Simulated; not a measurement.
# Bands by layer and vacuum level of monolayer Bi2Te3, part 2 of 3

Aim: the bands that angle-resolved photoemission would see on monolayer Bi2Te3, and the vacuum level.

DFT, PBEsol, plane-wave PAW, default files, scalar-relativistic (the session's first sound run).

So far, gap on the k-mesh (eV): step 2 (the crystal that the slab is cut from) 0.237.

## 4. Bands by layer

The main run: bands along the zone's path, the projected DOS and the planar potential.

input.yaml

```yaml
crystal:
  lattice:
    - [4.386, 0.0, 0.0]
    - [-2.193, 3.798387421, 0.0]
    - [0.0, 0.0, 22.5530903334]
  atoms:
    - { symbol: Te, position: [0.3333333333, 0.6666666667, 0.6625196658] }
    - { symbol: Bi, position: [0.0, 0.0, 0.5875517698] }
    - { symbol: Te, position: [0.6666666667, 0.3333333333, 0.5] }
    - { symbol: Bi, position: [0.3333333333, 0.6666666667, 0.4124482302] }
    - { symbol: Te, position: [0.0, 0.0, 0.3374803342] }
kpoints:
  mp_grid: { grid: [6, 6, 1] }
scf:
  occupations: { method: fermi_dirac, width: 0.02 }
  n_extra_bands: 11
hamiltonian:
  xc: pbesol
  pseudopotentials: { kind: paw }
output:
  forces: true
  write_potential: true
  volumetric_format: []
  efg: { contact_densities: true }
  dos:
    projected: true
    de: 0.05
    e_range: [-30, 12]
    method: { smearing: { sigma: 0.12, scheme: gaussian } }
  eigenstates:
    kpoints:
      - [0.33333333, 0.33333333, 0.0]
      - [0.31666667, 0.31666667, 0.0]
      - [0.3, 0.3, 0.0]
      - [0.28333333, 0.28333333, 0.0]
      - [0.26666667, 0.26666667, 0.0]
      - [0.25, 0.25, 0.0]
      # [... 40 more points ...]
      - [0.36666667, 0.26666667, 0.0]
      - [0.35, 0.3, 0.0]
    e_range: [-8.0, 6.0]
    unfold:
      supercell_matrix: [[1, 0, 0], [0, 1, 0], [0, 0, 1]]
      layers:
        axis: 3
        edges: [0.160121, 0.440575, 0.440675, 0.559325, 0.559425, 0.839879]
```

Run with:

```sh
> dft run input.yaml --threads 4 --pin off --max-ram 10240MiB --backend cpu --events-out ev --progress --plain --runs-dir out
```

Numbers of over 12 decimals in the logs are rounded to 6 here.

Output:

```text
[...]
Crystal: 5 atoms, lattice volume = 375.728 Å³
Basis set: ecut = 420 eV, 7437 PW (Γ), exchange–correlation on 60×60×320 points (8 copies of the dense FFT grid, shifted against one another)
Bands: 50, of which v1, the nominal top of the filled ones, is band 39 counted from 1 (38 counted from 0)
Symmetry: 12 space group operations
[...]
k-points: 7 of 36
[...]
SCF iter   1: F=—  HF=-45189.471502 eV  |F-HF|=—  |Δ(HF+E_count)|=         —  Δρ=1.62e-3  dr2=3.99e-2  ethr=1.77e-3  ⟨swp⟩=11.0  Hψ=1709  notcnv=0  defer=3
[...]
SCF iter   7: F=-45189.467565 eV  HF=-45189.467565 eV  |F-HF|=5.77e-8  |Δ(HF+E_count)|=   4.13e-7  Δρ=3.00e-6  dr2=3.76e-8  ethr=1.28e-10  ⟨swp⟩=21.1  Hψ=3367  notcnv=0
SCF 1 converged in 7 iterations: F = -45189.467565 eV  dr2 = 3.76e-8
[...]
SCF converged after 7 iterations
Free energy (F): -45189.467565 eV
[...]
Internal energy: -45189.467565 eV  (E = F + TS)
E sigma→0 (E₀):  -45189.467565 eV
Fermi energy:    1.259032 eV
[...]
--- Forces (eV/Å), atoms counted from 1 ---
  atom   1  Te    -0.00000000     0.00000000     0.08027578
  atom   2  Bi    -0.00000000    -0.00000000     0.07074252
  atom   3  Te     0.00000000     0.00000000     0.00000000
  atom   4  Bi     0.00000000     0.00000000    -0.07074252
  atom   5  Te     0.00000000    -0.00000000    -0.08027578
  max |Σ_I F_I| component: 1.39e-17 eV/Å
[...]
atom   1  Te V_zz =    -6.976946   η = 0.0000   by run symmetry: allowed
            electrostatic potential = -8639.663183 V   contact ρ = 1466669.917339 e/Å³
  atom   2  Bi V_zz =    +0.883844   η = 0.0000   by run symmetry: allowed
            electrostatic potential = -17819.678959 V   contact ρ = 17884152.324500 e/Å³
  atom   3  Te V_zz =    +8.147896   η = 0.0000   by run symmetry: allowed
            electrostatic potential = -8639.701730 V   contact ρ = 1466659.609327 e/Å³
  atom   4  Bi V_zz =    +0.883844   η = 0.0000   by run symmetry: allowed
            electrostatic potential = -17819.678959 V   contact ρ = 17884152.324500 e/Å³
  atom   5  Te V_zz =    -6.976946   η = 0.0000   by run symmetry: allowed
            electrostatic potential = -8639.663183 V   contact ρ = 1466669.917339 e/Å³
--- Band table (eV; the first three rows and the last of 7) ---
  k-point 0: bands = [... 35 lower, 0.0783, 0.3189, 0.4382, 0.4382, 1.6745, 2.3561, 2.3561, 3.1155, ... 7 higher]
  k-point 1: bands = [... 35 lower, -0.3412, 0.4047, 0.5209, 0.8077, 2.2232, 2.7390, 2.8857, 3.5116, ... 7 higher]
  k-point 2: bands = [... 35 lower, -0.7494, -0.0271, 0.3798, 0.4240, 2.4057, 3.1009, 3.3511, 4.1142, ... 7 higher]
  k-point 6: bands = [... 35 lower, -1.4134, -0.2518, 0.4895, 0.4895, 2.9427, 3.5205, 3.5205, 4.9038, ... 7 higher]
```

Run time: 15 s. Hardware: 4 threads of Arm Neoverse V1, shared host; peak memory 1 GiB; 56 s of CPU time.

Numbers from this step:

- free energy: -45189.4676 eV
- share of occupied states in no projected shell: 0.0038 of the occupied states in the window
- ionisation potential, upper face: 5.470 eV
- upper vacuum level less the lowest empty level (Kohn–Sham affinity): 4.646 eV
- ionisation potential, lower face: 5.470 eV
- gap on the path: 0.8247 eV

A(k,E), total over k along the path and E. Zero: valence-band maximum.

Ten even steps from '_' (0.03 eV⁻¹) to '@' (5.23 eV⁻¹), each cell a mean:
```
....::====----==****++======++++==--....................::..
====----------::::..::::::::::::::::::::::::::::::::--==--==
----------====::..______________..::====--------==++======--
......::::::::--==::..________..--------==========--::......
--::::....::------====--::--======----::::::..........::::--
--==++++++========--==++++++====--====================++==--
........::::------++==--==--======--::::::::::::----::......
______________..::::====--==--::::..............____________
________________........::........__________________________
::::::::::::--========------==++==----::..............::::::
--====++++++==--====**%%@@%%++==========++++++++++++======--
::::::......::--++++##%%@@%%##**++====--::::::--::::::::::::
..::::::::--==++++****==--==******==--==========----::......
==------==++++==--==::______..----++++====----::----========
----====--::::----..__________..::::::--==++++++++++==------
==----::--==--..__________________..::............::========
--====--::..__________________________::::..........::::----
__________________________________________..............____
____________________________________________________________
____________________________________________________________
____________________________________________________________
________________________..__________________________________
```
Columns: k along the path (Å⁻¹) from 0 to 2.26; rows upwards: E (eV) from -7.25 to 5.54.

A(k,E), top over k along the path and E. Zero: valence-band maximum.

Ten even steps from '0' (0.01 eV⁻¹) to '9' (2.00 eV⁻¹), each cell a mean:
```
012333334543334432111111111110
333333221112221122122222223333
333333320000000002333333344333
111122133100000123333333322111
322112223443233443322111111223
455655544334544334444444445544
111123334543434443222222332111
000000112244343221111111000000
000000001111211110000000000000
221222334443334433221111111112
334444333458985443345544444433
221111234578887655432222222122
122233345553235554445444432111
443345543310001235543333334544
334432232100000021233455543333
322223210000000001111111123333
333221000000000000011100011233
000000000000000000000011111000
000000000000000000000000000000
000000000000000000000000000000
000000000000000000000000000000
000000000000100000000000000000
```
Columns: k along the path (Å⁻¹) from 0 to 2.26; rows upwards: E (eV) from -7.25 to 5.54.

A(k,E), middle over k along the path and E. Zero: valence-band maximum.

Ten even steps from '_' (0.01 eV⁻¹) to '@' (1.40 eV⁻¹), each cell a mean:
```
....--**++==========--......::--::..______....__......::--..
**++++========--::..__________..----::::----::::::--++**++**
--==++====++++--..______________..--++++++======++##**++==--
......::--::::==++::..________::--======++++****++--::......
::::......::------++==--::--====++==----::::............::::
::------------==----==++**++====--------------------------::
______....::::::--====------==----::::::::......::::....____
______________....::====--==--::................____________
________________........::::........________________________
::::::::----==========------==++====--::............::::::::
==++++******++====++**%%%%%%**==++++++****************++++==
--::::......::--====**%%@@%%**==--------::::--------::::::--
........::::======**%%**++**%%%%##--::::::::::::::::........
::::::::--++==--==++::..__..::====**##++==--::::::::::::::::
..::==++--::--++==..__________..--::::====****####++==::::..
##**==--==**++::__________________::--..........::--++****##
++++++++--..________________________..----::......::--==++++
....____________________________________..::::----::::......
____________________________________________________________
____________________________________________________________
____________________________________________________________
______________________......________________________________
```
Columns: k along the path (Å⁻¹) from 0 to 2.26; rows upwards: E (eV) from -7.25 to 5.54.

Peaks of A(k,E) at the labelled points: for each region the eleven nearest the zero at most, each over 6 % of that point's highest, and the highest may be left out; weight and spread sum the levels within three half widths or 0.3 eV, so near peaks share levels. Peaks of the spectral function, the first 40 of 75 rows:

| point | weight on | E (eV) | A (1/eV) | weight near the peak | rms spread of levels (eV) |
| --- | --- | --- | --- | --- | --- |
| K | total | -4.09 | 2.268 | 3 | 0.209 |
| K | total | -3.69 | 3.661 | 3 | 0.209 |
| K | total | -2.99 | 2.129 | 1 | 0 |
| K | total | -2.23 | 3.453 | 2 | 0 |
| K | total | -1.05 | 1.964 | 1 | 0 |
| K | total | -0.33 | 3.38 | 2 | 0 |
| K | total | 2.15 | 2.025 | 3 | 0.272 |
| K | total | 2.71 | 3.46 | 3 | 0.272 |
| K | total | 4.11 | 2.11 | 3 | 0.254 |
| K | total | 4.63 | 3.48 | 3 | 0.254 |
| K | top | -4.11 | 0.76 | 0.833 | 0.22 |
| K | top | -3.69 | 0.932 | 0.833 | 0.22 |
| K | top | -2.99 | 0.931 | 0.474 | 0 |
| K | top | -2.23 | 1.477 | 0.866 | 0 |
| K | top | -1.05 | 0.654 | 0.327 | 0 |
| K | top | -0.33 | 1.115 | 0.656 | 0 |
| K | top | 2.15 | 0.857 | 1.227 | 0.276 |
| K | top | 2.71 | 1.373 | 1.227 | 0.276 |
| K | top | 4.11 | 0.745 | 0.972 | 0.261 |
| K | top | 4.63 | 1.077 | 0.972 | 0.261 |
| K | middle | -3.69 | 1.794 | 1.333 | 0.177 |
| K | middle | -2.23 | 0.497 | 0.267 | 0 |
| K | middle | -1.05 | 0.655 | 0.346 | 0 |
| K | middle | -0.33 | 1.149 | 0.687 | 0 |
| K | middle | 2.15 | 0.309 | 0.544 | 0.247 |
| K | middle | 2.71 | 0.713 | 0.544 | 0.247 |
| K | middle | 4.13 | 0.619 | 1.054 | 0.236 |
| K | middle | 4.63 | 1.323 | 1.054 | 0.236 |
| Γ | total | -1.21 | 5.052 | 6 | 0.277 |
| Γ | total | -0.87 | 5.875 | 8 | 0.329 |
| Γ | total | -0.43 | 5.689 | 6 | 0.229 |
| Γ | total | 0.87 | 2.149 | 1 | 0 |
| Γ | total | 1.55 | 3.643 | 2 | 0 |
| Γ | total | 2.59 | 3.883 | 3 | 0.145 |
| Γ | total | 5.07 | 2.951 | 2 | 0.086 |
| Γ | top | -0.87 | 2.44 | 2.944 | 0.3 |
| Γ | top | -0.47 | 2.084 | 2.413 | 0.225 |
| Γ | top | 0.87 | 0.708 | 0.312 | 0 |
| Γ | top | 1.55 | 1.45 | 0.814 | 0 |
| Γ | top | 2.61 | 1.437 | 1.058 | 0.138 |

The DOS has structure finer than the step of the table below, so its rows give means over 1 eV, whole bins alone (the curve runs from -24.4 to 5.98 eV). Peaks (eV: height): total -22.5: 87.7; Te 5p -1.8: 5.07, -0.8: 4.67, -0.3: 8.02, 2.4: 3.44; Te 5s -10.1: 5.68, -9.6: 2.05, -9.2: 1.92, -8.6: 1.58; Bi 6p -2.9: 2.30, -1.8: 3.02, 2.0: 2.85, 2.4: 4.14; Bi 6s -11.9: 1.37, -11.2: 1.79, -10.9: 2.22, -9.2: 1.18.

DOS against E, zero at the valence-band maximum; means over each step; values in states/eV/cell:

```
E (eV)   total    Te 5p    Te 5s    Bi 6p    Bi 6s    Bi 5d
   -23    10.9  0.00888  0.00409   4.3e-4   1.8e-5     10.9
   -22    9.12  0.00662  0.00269   3.4e-4   1.2e-5     9.11
   -21       0        0        0        0        0        0
   -20       0        0        0        0        0        0
   -19       0        0        0        0        0        0
   -18       0        0        0        0        0        0
   -17       0        0        0        0        0        0
   -16       0        0        0        0        0        0
   -15       0        0        0        0        0        0
   -14       0        0        0        0        0        0
   -13   0.257   0.0117    0.109  0.00876    0.127        0
   -12    1.42    0.101    0.537   0.0889    0.695   2.7e-4
   -11    2.24    0.159    0.748    0.114     1.22  0.00135
   -10    2.99   0.0565     2.23    0.335    0.366  0.00376
    -9    2.42    0.110     1.32    0.127    0.859  0.00187
    -8   0.608   0.0282    0.308   0.0240    0.247        0
    -7  0.0539  0.00257   0.0294   8.5e-5   0.0218        0
    -6       0        0        0        0        0        0
    -5  0.0928   0.0480  0.00266   0.0416   4.5e-5        0
    -4    1.81    0.956   0.0407    0.793  0.00565   6.8e-4
    -3    3.87     2.16   0.0926     1.56   0.0372  0.00181
    -2    4.91     2.92    0.171     1.72   0.0462  0.00284
    -1    3.75     3.18   0.0274    0.408   0.0850  0.00480
     0    3.57     3.19   0.0132   0.0941    0.224  0.00388
     1   0.477    0.122   0.0457    0.282  0.00636        0
     2    4.31     1.61    0.153     2.32   0.0266  0.00124
     3    3.13     1.24   0.0855     1.61   0.0178   4.5e-4
     4    3.61     1.19   0.0305     1.42  0.00404   1.5e-4
     5    3.20    0.546   0.0193    0.567  0.00132        0
```

Simulated valence spectra by photon energy, shown to 13 eV, since a deeper line would dwarf them at some energies; the 100 % can be that line's tail at the edge; this run's widths, added to any smearing of the DOS itself: Gaussian 0.3 eV, Lorentzian 0.05 eV plus 0.05 an eV of depth. Table of intensity by binding energy, zero at the valence-band maximum; values in % of the maximum within 13 eV:

```csv
binding energy (eV),21.2 eV,60 eV,150 eV,1486.7 eV,8047.8 eV
-1.0,0.881,4.81,1.23,1.54,1.50
-0.5,2.03,6.09,2.39,2.70,2.69
0.0,37.6,40.0,38.1,38.1,38.7
0.5,90.6,91.6,90.3,90.1,88.9
1.0,50.2,53.8,49.0,48.0,48.7
1.5,43.2,47.8,41.1,39.0,44.2
2.0,72.4,75.2,66.8,63.9,74.7
2.5,48.6,50.5,43.6,43.0,51.2
3.0,55.9,56.6,48.9,49.0,58.8
3.5,35.8,36.3,29.8,31.8,38.6
4.0,21.8,24.7,18.5,20.0,24.3
4.5,12.9,17.7,11.4,12.4,15.1
5.0,2.48,9.47,3.12,3.73,4.25
5.5,1.15,8.85,2.22,2.78,3.12
6.0,0.801,9.14,2.20,2.76,3.17
6.5,0.705,9.78,2.60,3.14,3.79
7.0,0.862,11.1,3.98,4.42,5.92
7.5,1.72,14.3,8.73,8.78,13.3
8.0,2.42,17.1,12.4,12.0,18.7
8.5,5.15,26.4,26.4,23.9,38.4
9.0,6.60,34.3,37.4,32.7,52.6
9.5,6.97,39.3,43.5,37.3,59.2
10.0,6.85,43.5,49.3,42.8,66.6
10.5,7.04,38.3,39.6,36.6,58.3
11.0,6.50,35.8,33.4,32.8,54.3
11.5,-,33.9,28.0,27.9,45.6
12.0,-,31.9,22.3,22.8,36.5
12.5,-,28.6,13.8,15.1,22.7
```

Maxima picked by a test of local sharpness, so broad peaks and shoulders can be missing; peaks within 0.45 eV of a curve's cut are left out. Valence peaks, by row:

```csv
photon energy (eV),binding energy (eV),height (% of the maximum within 13 eV),main shell,its share (%)
21.2,10.25,7.419,Bi 6p,50.95
21.2,9.299,7.168,Bi 6s,45.9
21.2,4.149,24.18,Te 5p,54.64
21.2,2.899,58.25,Te 5p,60.19
21.2,1.899,76.22,Te 5p,65.02
21.2,0.3487,100,Te 5p,94.98
60,22.5,5910,Bi 5d,100
60,10.15,44.75,Te 5s,51.11
60,4.149,26.76,Te 5p,38.58
60,2.899,58.89,Te 5p,54.25
60,1.899,78.68,Te 5p,61.08
60,0.3987,100,Te 5p,85.59
150,22.5,440.6,Bi 5d,99.93
150,10.15,51.14,Te 5s,84.03
150,4.149,20.37,Te 5p,59.87
150,2.899,51.17,Te 5p,67.42
150,1.899,69.99,Te 5p,71.63
150,0.3487,100,Te 5p,93.03
1487,22.5,951.4,Bi 5d,99.97
1487,10.15,44.97,Te 5s,75.84
1487,4.149,21.94,Te 5p,60.05
1487,2.899,51.12,Te 5p,65.64
1487,1.899,67.1,Te 5p,69.36
1487,0.3487,100,Te 5p,91.2
8048,22.5,694.3,Bi 5d,99.95
8048,11,54.38,Bi 6s,46.55
8048,10.15,70.2,Te 5s,74.7
8048,9.399,59.57,Te 5s,62.97
8048,4.149,26.81,Te 5p,45.93
8048,2.899,61.31,Te 5p,50.57
8048,1.899,78.2,Te 5p,54.68
8048,0.3487,100,Te 5p,84.33
```

From the valence-band maximum. Table of planar mean, electrostatic potential by z:

| z (Å) | planar mean, electrostatic potential (eV) |
| --- | --- |
| 0.0 | 5.47 |
| 0.5 | 5.47 |
| 1.0 | 5.47 |
| 1.5 | 5.47 |
| 2.0 | 5.47 |
| 2.5 | 5.47 |
| 3.0 | 5.47 |
| 3.5 | 5.47 |
| 4.0 | 5.47 |
| 4.5 | 5.46 |
| 5.0 | 5.44 |
| 5.5 | 5.35 |
| 6.0 | 4.98 |
| 6.5 | 3.49 |
| 7.0 | 0.211 |
| 7.5 | 1.87 |
| 8.0 | -0.761 |
| 8.5 | -3.60 |
| 9.0 | -8.72 |
| 9.5 | -9.37 |
| 10.0 | -2.74 |
| 10.5 | -1.15 |
| 11.0 | 0.809 |
| 11.5 | 1.16 |
| 12.0 | -1.23 |
| 12.5 | -2.19 |
| 13.0 | -8.92 |
| 13.5 | -9.19 |
| 14.0 | -3.88 |
| 14.5 | -1.23 |
| 15.0 | 1.93 |
| 15.5 | 0.113 |
| 16.0 | 3.12 |
| 16.5 | 4.91 |
| 17.0 | 5.33 |
| 17.5 | 5.44 |
| 18.0 | 5.46 |
| 18.5 | 5.47 |
| 19.0 | 5.47 |
| 19.5 | 5.47 |
| 20.0 | 5.47 |
| 20.5 | 5.47 |
| 21.0 | 5.47 |
| 21.5 | 5.47 |
| 22.0 | 5.47 |

Sums over each group's atoms; left-over states aren't shared out by site. Site centres, by row:

| group | element | shell | occupied states | centre of occupied part (eV) | centre up to the window's top (eV) |
| --- | --- | --- | --- | --- | --- |
| layer 1 | Te | 5s | 1.891 | -9.561 | -8.942 |
| layer 1 | Te | 5p | 4.258 | -1.842 | -0.5528 |
| layer 2 | Bi | 6s | 1.965 | -9.472 | -9.303 |
| layer 2 | Bi | 6p | 2.655 | -3.61 | -0.06767 |
| layer 2 | Bi | 5d | 9.998 | -22.49 | -22.49 |
| layer 3 | Te | 5s | 1.853 | -9.685 | -8.876 |
| layer 3 | Te | 5p | 4.422 | -2.166 | -0.6775 |
| other layers | Bi | 6s | 1.965 | -9.472 | -9.303 |
| other layers | Bi | 6p | 2.655 | -3.61 | -0.06767 |
| other layers | Bi | 5d | 9.998 | -22.49 | -22.49 |
| other layers | Te | 5s | 1.891 | -9.561 | -8.942 |
| other layers | Te | 5p | 4.258 | -1.842 | -0.5528 |

(Part 2 of 3 ends here.)

[Logs are printed without paths, hosts, clocks, repeated set-up lines and the standing remarks that a program may print on its own settings, such as how far it seeks lower states.]

[Hosts, paths, dates, database ids (printed as entryN), source tags and the programs' standing remarks are cut or masked in the printed files.]

[Maps of the electrostatic potential energy from the program leave out the sawtooth potential of an applied field or a dipole correction, so their vacuum need not be flat; work functions include it.]
